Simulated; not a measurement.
# H_i (bond centre, by N) (−1) in a 120-atom cell of Be3N2 (P6_3/mmc), part 3 of 3

One charge state (−1) of a hydrogen interstitial in Be3N2 (P6_3/mmc), run in a cell of 120 host atoms with 1 H put in.

Plane-wave PAW DFT, PBEsol; relaxation and single points of a defect supercell at fixed charge in a uniform background.

So far. Step 3 (Single point on the relaxed structure): Under PBEsol at the first k-point of a 2×2×2 shifted mesh, the highest filled state is spread over 12 of 121 atoms, and the lowest empty one, 3.93 eV above it, is spread over 97 of 121 atoms.

## Step 4: One more run at this charge

Level of this step: plane-wave PAW DFT, PBEsol; relaxation of a defect supercell at fixed charge, one choice changed.

The first relaxation is repeated from undisplaced atoms, with a change in its input.

The input, qm1.try0/input.yaml:

```yaml
crystal:
  lattice:
    - [4.25594168, 2.45716908, 0.0]
    - [-4.25594168, 2.45716908, 0.0]
    - [0.0, 0.0, 9.71005664]
  atoms:
    - { symbol: Be, position: [0.0, 0.66666667, 0.07824696] }
    - { symbol: Be, position: [0.33333333, 0.33333333, 0.07824696] }
    - { symbol: Be, position: [0.66666667, 0.0, 0.07824696] }
    - { symbol: Be, position: [0.0, 0.33333333, 0.57824696] }
    - { symbol: Be, position: [0.33333333, 0.0, 0.57824696] }
    - { symbol: Be, position: [0.66666667, 0.66666667, 0.57824696] }
    - { symbol: Be, position: [0.0, 0.33333333, 0.92175304] }
    - { symbol: Be, position: [0.33333333, 0.0, 0.92175304] }
    - { symbol: Be, position: [0.66666667, 0.66666667, 0.92175304] }
    - { symbol: Be, position: [0.0, 0.66666667, 0.42175304] }
    - { symbol: Be, position: [0.33333333, 0.33333333, 0.42175304] }
    - { symbol: Be, position: [0.66666667, 0.0, 0.42175304] }
    - { symbol: Be, position: [0.0, 0.0, 0.25] }
    - { symbol: Be, position: [0.33333333, 0.66666667, 0.25] }
    - { symbol: Be, position: [0.66666667, 0.33333333, 0.25] }
    - { symbol: Be, position: [0.0, 0.0, 0.75] }
    - { symbol: Be, position: [0.33333333, 0.66666667, 0.75] }
    - { symbol: Be, position: [0.66666667, 0.33333333, 0.75] }
    - { symbol: "N", position: [0.0, 0.0, 0.0] }
    - { symbol: "N", position: [0.33333333, 0.66666667, 0.0] }
    - { symbol: "N", position: [0.66666667, 0.33333333, 0.0] }
    - { symbol: "N", position: [0.0, 0.0, 0.5] }
    - { symbol: "N", position: [0.33333333, 0.66666667, 0.5] }
    - { symbol: "N", position: [0.66666667, 0.33333333, 0.5] }
    - { symbol: "N", position: [0.0, 0.66666667, 0.25] }
    - { symbol: "N", position: [0.33333333, 0.33333333, 0.25] }
    - { symbol: "N", position: [0.66666667, 0.0, 0.25] }
    - { symbol: "N", position: [0.0, 0.33333333, 0.75] }
    - { symbol: "N", position: [0.33333333, 0.0, 0.75] }
    - { symbol: "N", position: [0.66666667, 0.66666667, 0.75] }
  supercell: [2, 2, 1]
  defects:
    - { interstitial: { symbol: H, position: [0.5, 0.583333, 0.539243] } }
total_charge: -1
basis:
  ecutwfc: 420
  xc_grid: 2
hamiltonian:
  xc: pbesol
kpoints:
  mp_grid: { grid: [1, 1, 1], shift: [0.25, 0.25, 0.25] }
scf:
  occupations: { method: fermi_dirac, width: 0.01 }
  max_iter: 60
output:
  forces: true
  charged_corrections:
    epsilon: [4.54, 4.54, 5.47]
    static_epsilon: [11.71, 11.71, 32.82]
    defect_position: [0.5, 0.583333, 0.539243]
relax:
  f_tol: 0.02
  max_steps: 40
  escape_saddle: false
```

Launch:

```
dft run input.yaml --threads 4 --pin off --max-ram 7536MiB --backend cpu --events-out ev --progress --plain --runs-dir out
```

Numbers of over 12 decimals in the logs are rounded to 6 here.

Output:

```text
[...]
Crystal: 121 atoms, lattice volume = 812.349 Å³
Basis set: ecut = 420 eV, 15933 PW (Γ), exchange–correlation on 144×144×144 points (8 copies of the dense FFT grid, shifted against one another)
Bands: 314, of which v1, the nominal top of the filled ones, is band 193 counted from 1 (192 counted from 0)
Symmetry: 1 space group operations
k-points: 1
[...]
SCF iter   1: F=—  HF=-24800.761479 eV  |F-HF|=—  |Δ(HF+E_count)|=         —  Δρ=1.54e-2  dr2=2.01e0  ethr=1.77e-3  ⟨swp⟩=10.0  Hψ=1818  notcnv=0  defer=86
[...]
SCF iter   6: F=-24800.160992 eV  HF=-24800.160995 eV  |F-HF|=3.21e-6  |Δ(HF+E_count)|=   1.55e-5  Δρ=2.85e-5  dr2=7.28e-6  ethr=2.59e-9  ⟨swp⟩=3.0  Hψ=1000  notcnv=0
SCF 1 converged in 6 iterations: F = -24800.160992 eV  dr2 = 7.28e-6
[...]
relax step   1: F+E_penalty+E_count = -24800.16099195 eV  Δ(F+E_penalty+E_count) = +0.000e0 eV  max|allowed force component| = 1.603e1 eV/Å  Δτ_max = 0.0000 Å  (6 SCF iters, dr2 threshold 1.00e-5 eV, accepted)
[...]
relax step   2: F+E_penalty+E_count = -24803.43749731 eV  Δ(F+E_penalty+E_count) = -3.277e0 eV  max|allowed force component| = 8.491e0 eV/Å  Δτ_max = 0.1583 Å  (6 SCF iters, dr2 threshold 1.00e-4 eV, accepted)
[...]
relax step   5: F+E_penalty+E_count = -24806.93254383 eV  Δ(F+E_penalty+E_count) = -5.145e-1 eV  max|allowed force component| = 1.967e0 eV/Å  Δτ_max = 0.1954 Å  (6 SCF iters, dr2 threshold 1.00e-4 eV, accepted)
[...]
relax step  10: F+E_penalty+E_count = -24809.08775874 eV  Δ(F+E_penalty+E_count) = -1.351e-1 eV  max|allowed force component| = 4.066e-1 eV/Å  Δτ_max = 0.1954 Å  (6 SCF iters, dr2 threshold 3.35e-5 eV, accepted)
[...]
relax step  15: F+E_penalty+E_count = -24809.97258006 eV  Δ(F+E_penalty+E_count) = -2.865e-1 eV  max|allowed force component| = 3.182e-1 eV/Å  Δτ_max = 0.2000 Å  (6 SCF iters, dr2 threshold 1.00e-4 eV, accepted)
[...]
relax step  18: F+E_penalty+E_count = -24810.02100206 eV  Δ(F+E_penalty+E_count) = -1.526e-8 eV  max|allowed force component| = 1.389e-2 eV/Å  Δτ_max = 0.0000 Å  (7 SCF iters, accepted)
NSCF: frozen V_eff on 1 k-points
[...]
SCF converged after 7 iterations
Free energy (F): -24810.021002 eV
[...]
Internal energy: -24810.021002 eV  (E = F + TS)
E sigma→0 (E₀):  -24810.021002 eV
Fermi energy:    10.326448 eV
[...]
--- Forces (eV/Å), atoms counted from 1 ---
  atom   1  Be    -0.00044320    -0.00476495     0.00479343
  atom   2  Be    -0.00213059    -0.00519258     0.00575571
  [... 3 atoms left out ...]
  atom   6  Be     0.00488044    -0.00702325    -0.01000683
  [... 35 atoms left out ...]
  atom  42  Be     0.00714706     0.00175579    -0.01388698
  [... 11 atoms left out ...]
  atom  54  N      0.00383188    -0.00298107     0.00626934
  [... 39 atoms left out ...]
  atom  94  Be    -0.00510980     0.01060890    -0.00764996
  atom  95  Be     0.00439451     0.00281025    -0.00168285
  [... 5 atoms left out ...]
  atom 101  Be    -0.00535629     0.01062841     0.00352319
  [... 4 atoms left out ...]
  atom 106  Be     0.00195901     0.00612494     0.00243578
  [... 5 atoms left out ...]
  atom 112  N     -0.01047314    -0.00363876     0.00598957
  atom 113  N     -0.00441505     0.00219025     0.00351086
  [... 7 atoms left out ...]
  atom 121  H      0.00230355    -0.00395256    -0.00908326
  max |Σ_I F_I| component: 6.69e-5 eV/Å
[...]
--- Band table (eV) ---
[...]
--- Relaxed structure (18 steps of the walk, 18 accepted, 0 SCFs on fresh bases) ---
  F+E_penalty+E_count = -24810.02100206 eV   max|allowed force component| = 1.389e-2 eV/Å
  atoms:
    - { symbol: Be, position: [0.000814, 0.330485, 0.078377] }
    - { symbol: Be, position: [0.164534, 0.166750, 0.078370] }
[...]
- { symbol: Be, position: [0.334816, 0.364918, 0.586816] }
[...]
- { symbol: Be, position: [0.334896, 0.501004, 0.413459] }
[...]
- { symbol: N, position: [0.334679, 0.671415, 0.483766] }
[...]
- { symbol: Be, position: [0.471433, 0.637342, 0.586828] }
    - { symbol: Be, position: [0.663887, 0.500768, 0.574348] }
    [... 5 atoms left out ...]
    - { symbol: Be, position: [0.667888, 0.673628, 0.421848] }
    [... 4 atoms left out ...]
    - { symbol: Be, position: [0.501729, 0.500679, 0.774654] }
    [... 5 atoms left out ...]
    - { symbol: N, position: [0.505460, 0.500634, 0.483849] }
    - { symbol: N, position: [0.673056, 0.838980, 0.501674] }
    [... 7 atoms left out ...]
    - { symbol: H, position: [0.334973, 0.501052, 0.629985] }
```

It took 3.1 min on 4 threads of Arm Neoverse V2, shared host; peak memory 1.6 GiB; 12 min of CPU time.

The change under test: symmetric start. Keys that steer the run, such as step limits, occupations and the start, can differ too, as the input shows.

Relaxation path:

```tsv
step	energy less that of the first step (eV)	largest force component (eV/Å)
1	0.0000	16.0328
2	-3.2765	8.4915
3	-5.2947	3.3721
4	-6.2570	1.9810
5	-6.7716	1.9670
6	-7.6822	2.5047
7	-8.3301	1.7942
8	-8.5855	1.2711
9	-8.7916	0.4824
10	-8.9268	0.4066
11	-9.0446	0.3986
12	-9.1657	0.3680
13	-9.3027	0.3501
14	-9.5251	0.5043
15	-9.8116	0.3182
16	-9.8525	0.1762
17	-9.8600	0.0139
18	-9.8600	0.0139
```

The atoms that moved most (Å):

```tsv
atom	dx	dy	dz	length
H121	-0.704	-1.215	0.881	1.658
Be35	0.266	0.161	0.083	0.322
Be6	-0.256	0.163	0.083	0.315
Be94	0.006	-0.284	0.083	0.297
Be48	0.002	0.012	0.240	0.241
Be106	0.009	0.012	0.239	0.240
Be17	0.006	0.006	0.239	0.239
N112	0.041	0.030	-0.157	0.165
```

With the change (symmetric start) the relaxation ends 0.000 eV above the first, level with it.

From the caveats of place-levels on the PBEsol run of this state at a 2×2×2 shifted mesh, each cut to its opening words:

- charge −1: it parts from the run at its places by a charge that spreads by about 1.7 Å along one vector (1.5 Å or more is wide), by its potential at epsilon [4.54, 4.54, [...]
- charge −1: the far atoms show a dipole or second moment of the defect's charge, for which the correction takes or leaves out 0.141 eV: further moments aren't read, and [...]
- charge −1: its displacements don't fall off away from the defect: farther atoms stand 0.021 Å off the host's places

The relaxation ends 81 meV an atom lower, with a largest force component of 0.014 eV/Å.

## Step 5: What came out

```
charge                                                                 : −1
total moment                                                           : none, the run has no spin polarisation
energy gained in the first finished relaxation of this state as set up : 11.79 eV, from the start as set up
largest displacement from the places given at the start                : 1.66 Å
neighbours of H121                                                     : Be 1.40, Be 1.40, Be 1.40, N 2.07, N 2.07, N 2.07, Be 2.10 Å
highest filled state at the first k-point                              : spread over 12 of 121 atoms
lowest empty state at the first k-point                                : 3.93 eV above it, spread over 97 of 121 atoms
```

**Reading.** At charge −1 the cell relaxes by 11.79 eV from its start (a figure that depends in part on that start) in its first finished relaxation; after the last one (PBEsol) atoms stand up to 1.66 Å from the places given at the start; at the first k-point the highest filled state is spread over 12 of 121 atoms and the lowest empty one lies 3.93 eV above it. place-levels (PBEsol) holds charge −1 at 0 μB, and puts (0/−1) at 1.37 eV (no change of the lowest state) above the valence top, with a gap of 3.25 eV. The energy fell by 11.791 eV from the randomly displaced start; against the sites as typed, H121 ends farthest off, by 1.66 Å, once the mean shift is taken out. H121 ends 1.66 Å from where it was put, so the defect's name tells the start alone. Against a neutral run at the same places, place-levels reads the difference in charge as wide (1.67 Å where it is widest against the cell, wide from 1.47 Å); the carrier so read can be that of either run. With the change (symmetric start) the relaxation ends 0.000 eV above the first, level with it. Keep in mind: PBEsol makes the gap too small and tends to spread out bound carriers.

[Logs are printed without paths, hosts, clocks, repeated set-up lines and the standing remarks that a program may print on its own settings, such as how far it seeks lower states.]

[Hosts, paths, dates, database ids (printed as entryN), source tags and the programs' standing remarks are cut or masked in the printed files.]

[A defect's name tells the site on which it was built; relaxed atoms can leave that site.]

[For some hosts the program warned that the k-mesh of the response run may be too coarse for force constants and the static dielectric constant; such warnings are not shown here.]
